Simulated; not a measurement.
# Cost against accuracy in the optics of HfZrBr2 (model structure), part 2 of 2

Aim: to see which settings the spectrum of HfZrBr2 (model structure) depends on, and what each costs. The cell was made here by substitution or stacking, whether or not such a phase is known.

DFT, PBE, plane-wave PAW, default files, scalar-relativistic, independent-particle optical response without local fields.

So far. Step 4 (Settings drawn wide): The strongest peak goes from 4.33 to 4.36 eV, at 2.6 times the base run's time. Step 6 (Functional r2SCAN): The strongest peak goes from 4.33 to 4.74 eV, at 1.8 times the base run's time.

**7. Spin-orbit coupling**

Does spin-orbit coupling matter here? It needs spinor wave functions, so it costs several times more.

This step: DFT, PBE, plane-wave PAW, default files, with spin-orbit coupling, independent-particle optical response without local fields.

input.yaml

```yaml
crystal:
  lattice:
    - [3.4321663695, 2.9e-09, 0.0]
    - [-1.7160831872, 2.9723432645, 0.0]
    - [0.0, 0.0, 36.4826013643]
  atoms:
    - { symbol: Hf, position: [0.0, 0.0, 0.3393871235] }
    - { symbol: Zr, position: [0.3333333333, 0.6666666667, 0.2727308809] }
    - { symbol: Br, position: [0.0, 0.0, 0.2194617628] }
    - { symbol: Br, position: [0.3333333333, 0.6666666667, 0.3931848995] }
  periodic: [true, true, false]
kpoints:
  mp_grid: { grid: [12, 12, 1] }
scf:
  occupations: { method: fermi_dirac, width: 0.05 }
hamiltonian:
  xc: pbe
  pseudopotentials: { kind: paw_fr }
magnetization:
  noncollinear: true
  spin_orbit: true
output:
  optics:
    e_range: [0, 15]
    de: 0.05
    sigma: 0.15
    drude_damping: 0.05
    nscf_kmesh: { grid: [21, 21, 1] }
    bands: { spectra_wanted_up_to: 15 }
```

Command:

```bash
$ dft run input.yaml --threads 4 --pin off --max-ram 8192MiB --backend cpu --events-out ev --progress --plain --runs-dir out
```

Numbers of over 12 decimals in the logs are rounded to 6 here.

The program printed:

```text
[...]
Crystal: 4 atoms, lattice volume = 372.180 Å³
Basis set: ecut = 420 eV, 7237 PW (Γ)
Bands: 64, of which v1, the nominal top of the filled ones, is band 52 counted from 1 (51 counted from 0)
[...]
k-points: 19 of 144 (time reversal used)
[...]
SCF 1 converged in 15 iterations: F = -25495.370679 eV  dr2 = 2.29e-12
[...]
SCF converged after 15 iterations
Magnetization: |M| = 0.0000 μB,  M = (+0.0000, +0.0000, +0.0000) μB
[...]
Free energy (F): -25495.370679 eV
[...]
Fermi energy:    -3.966337 eV
[...]
(head of the table of spectra)
# intraband_term = drude
# n_periodic_directions = 2
[...]
# eps1_interband_at_0_completed(xx yy zz) = 12.897564 12.897564 4.095384
# k_sum = mesh_cells
# eps2_relative_error = 0.0020
# drude_weight_relative_error = 0.0072
# eps1_interband_at_0_relative_error = 0.0216
# f_sum_interband_n_eff(xx yy zz) = 34.419627 34.419627 34.972961
# f_sum_interband_n_eff_momentum_only(xx yy zz) = 31.737535 31.737535 32.204621
# fermi_ev = -3.969903
# fermi_mp_grid = 21 21 1
# fermi_mp_shift = 0 0 0
# occupation_method = fermi_dirac
# smearing_width_ev = 5e-2
# drude_damping_ev = 5e-2
[...]
# drude_plasma_energy_ev(xx yy zz) = 1.263893 1.263893 0.000000
# f_sum_intraband_n_eff(xx yy zz) = 0.431180 0.431180 0.000000
# f_sum_n_eff(xx yy zz) = 34.850807 34.850807 34.972961 of n_electrons = 52.000000
```

The job ended after 11 min (4 threads of AMD EPYC 9R45, shared host; peak memory 7.3 GiB).

Read-outs, printed or worked out from the files:

- strongest absorbance peak: 4.345 eV
- peak absorbance: 18.39 %
- bands summed: 235
- spectra valid up to: 24.04 eV
- program's estimate of the k-sum error in Im epsilon: 0.2 %
- electrons in the f-sum: 34.85

The absorbance of the free sheet has structure finer than the step of the table below, so its rows give means over 0.5 eV, whole bins alone (the curve runs from 0.3 to 15 eV). Peaks (eV: height): base run 1.85: 16.0, 4.35: 18.9, 6.15: 15.1, 7.20: 17.0, 8.50: 17.7, 10.65: 17.5, 12.00: 15.4; spin-orbit coupling 1.85: 15.1, 4.35: 18.4, 7.20: 17.0, 8.55: 17.3, 10.65: 17.0, 12.00: 15.5.

The runs together. Table of absorbance of the free sheet by photon energy; means over each step:

```csv
photon energy (eV),base run (%),spin-orbit coupling (%)
1.0,8.21,8.19
1.5,10.1,10.2
2.0,12.6,12.4
2.5,6.75,6.77
3.0,5.58,5.72
3.5,7.06,7.04
4.0,12.4,12.3
4.5,14.9,14.8
5.0,9.53,9.59
5.5,10.6,11.0
6.0,14.1,13.4
6.5,13.9,13.6
7.0,15.0,15.1
7.5,15.7,15.9
8.0,14.4,14.5
8.5,16.6,16.3
9.0,13.6,13.6
9.5,12.0,12.5
10.0,15.7,15.6
10.5,16.4,16.2
11.0,14.9,14.8
11.5,12.8,12.9
12.0,14.9,15.1
12.5,14.2,14.0
13.0,12.6,12.5
13.5,11.9,11.5
14.0,11.0,11.2
14.5,9.46,9.77
```

The strongest peak goes from 4.33 to 4.35 eV, at 9.8 times the base run's time.

**8. Uniaxial strain, x -4.0 %**

How does the response follow a deformation of the cell?

This step: DFT, PBE, plane-wave PAW, default files, scalar-relativistic, independent-particle optical response without local fields.

input.yaml: that of step 7 with these lines changed.

```diff
@@ -2,4 +2,4 @@
   lattice:
-    - [3.4321663695, 2.9e-09, 0.0]
-    - [-1.7160831872, 2.9723432645, 0.0]
+    - [3.2948797147, 2.9e-09, 0.0]
+    - [-1.6474398597, 2.9723432645, 0.0]
     - [0.0, 0.0, 36.4826013643]
@@ -17,6 +17,3 @@
   xc: pbe
-  pseudopotentials: { kind: paw_fr }
-magnetization:
-  noncollinear: true
-  spin_orbit: true
+  pseudopotentials: { kind: paw }
 output:
@@ -27,3 +24,3 @@
     drude_damping: 0.05
-    nscf_kmesh: { grid: [21, 21, 1] }
+    nscf_kmesh: { grid: [22, 22, 1] }
     bands: { spectra_wanted_up_to: 15 }
```

The program printed:

```text
[...]
Crystal: 4 atoms, lattice volume = 357.293 Å³
Basis set: ecut = 420 eV, 7025 PW (Γ)
Bands: 32, of which v1, the nominal top of the filled ones, is band 26 counted from 1 (25 counted from 0)
[...]
k-points: 43 of 144 (time reversal used)
[...]
SCF 1 converged in 13 iterations: F = -25475.098047 eV  dr2 = 7.72e-12
[...]
SCF converged after 13 iterations
Free energy (F): -25475.098047 eV
[...]
Fermi energy:    -3.920986 eV
[...]
(head of the table of spectra)
# intraband_term = drude
# n_periodic_directions = 2
[...]
# eps1_interband_at_0_completed(xx yy zz) = 14.242617 10.771036 4.144701
# k_sum = mesh_cells
# eps2_relative_error = 0.0009
# drude_weight_relative_error = 0.0089
# eps1_interband_at_0_relative_error = 0.0206
# f_sum_interband_n_eff(xx yy zz) = 34.434051 34.349618 35.003689
# f_sum_interband_n_eff_momentum_only(xx yy zz) = 31.788622 31.684322 32.240147
# fermi_ev = -3.926590
# fermi_mp_grid = 22 22 1
# fermi_mp_shift = 0 0 0
# occupation_method = fermi_dirac
# smearing_width_ev = 5e-2
# drude_damping_ev = 5e-2
[...]
# drude_plasma_energy_ev(xx yy zz) = 1.260412 1.413122 0.000000
# f_sum_intraband_n_eff(xx yy zz) = 0.411656 0.517451 0.000000
# f_sum_n_eff(xx yy zz) = 34.845708 34.867069 35.003689 of n_electrons = 52.000000
```

It took 2.5 min on 4 threads; peak memory 4.8 GiB; 8.8 min of CPU time.

Read-outs, printed or worked out from the files:

| Item | Value |
| --- | --- |
| strongest absorbance peak | 11.13 eV |
| peak absorbance | 19.38 % |
| bands summed | 115 |
| spectra valid up to | 24.26 eV |
| program's estimate of the k-sum error in Im epsilon | 0.09 % |

The atoms keep their fractional positions in the strained cell; they aren't relaxed.

The strongest peak, at 4.33 eV before, now lies at 11.1 eV (another peak of like height takes the lead), at 2.2 times the base run's time.

**9. Cost and result**

Missteps, static runs and runs along another axis are left out of this table.

Times are for 4 threads of AMD EPYC 9R45, shared host. Results by setting:

```csv
no.,run,strongest absorbance peak (eV),time,memory (GiB)
1,spectrum,4.330,70 s,2.3
2,settings drawn wide,4.357,3.1 min,5.1
3,functional r2SCAN,4.742,2.1 min,3.3
4,spin-orbit coupling,4.345,11 min,7.3
5,"uniaxial strain, x -4.0 %",11.13,2.5 min,4.8
```

**10. Results**

| Property | Result |
| --- | --- |
| strongest absorbance peak | 4.33 eV |
| peak absorbance | 19.0 % |

In words: In the base run the highest peak of the absorbance, the carriers’ rise at the lowest energies apart, is 19.0 % of normally incident light, at 4.33 eV (E ∥ x, up to 15 eV). The carriers' damping of 0.05 eV is typed, not computed; it shapes the response at the lowest energies. The run has no spin polarisation; magnetic order or correlation, untested here, could change the spectrum. Spin-orbit coupling is left out of the base run although heavy atoms are present. In the base run the cell is 36.5 Å high, and the in-plane polarisability is (ε − 1) times that height over 4π; a run in another cell uses its own height. The Fermi-Dirac width of 0.05 eV acts as an electron temperature of 580 K in the carriers' term.

[Logs are printed without paths, hosts, clocks, repeated set-up lines and the standing remarks that a program may print on its own settings, such as how far it seeks lower states.]

[Hosts, paths, dates, database ids (printed as entryN), source tags and the programs' standing remarks are cut or masked in the printed files.]
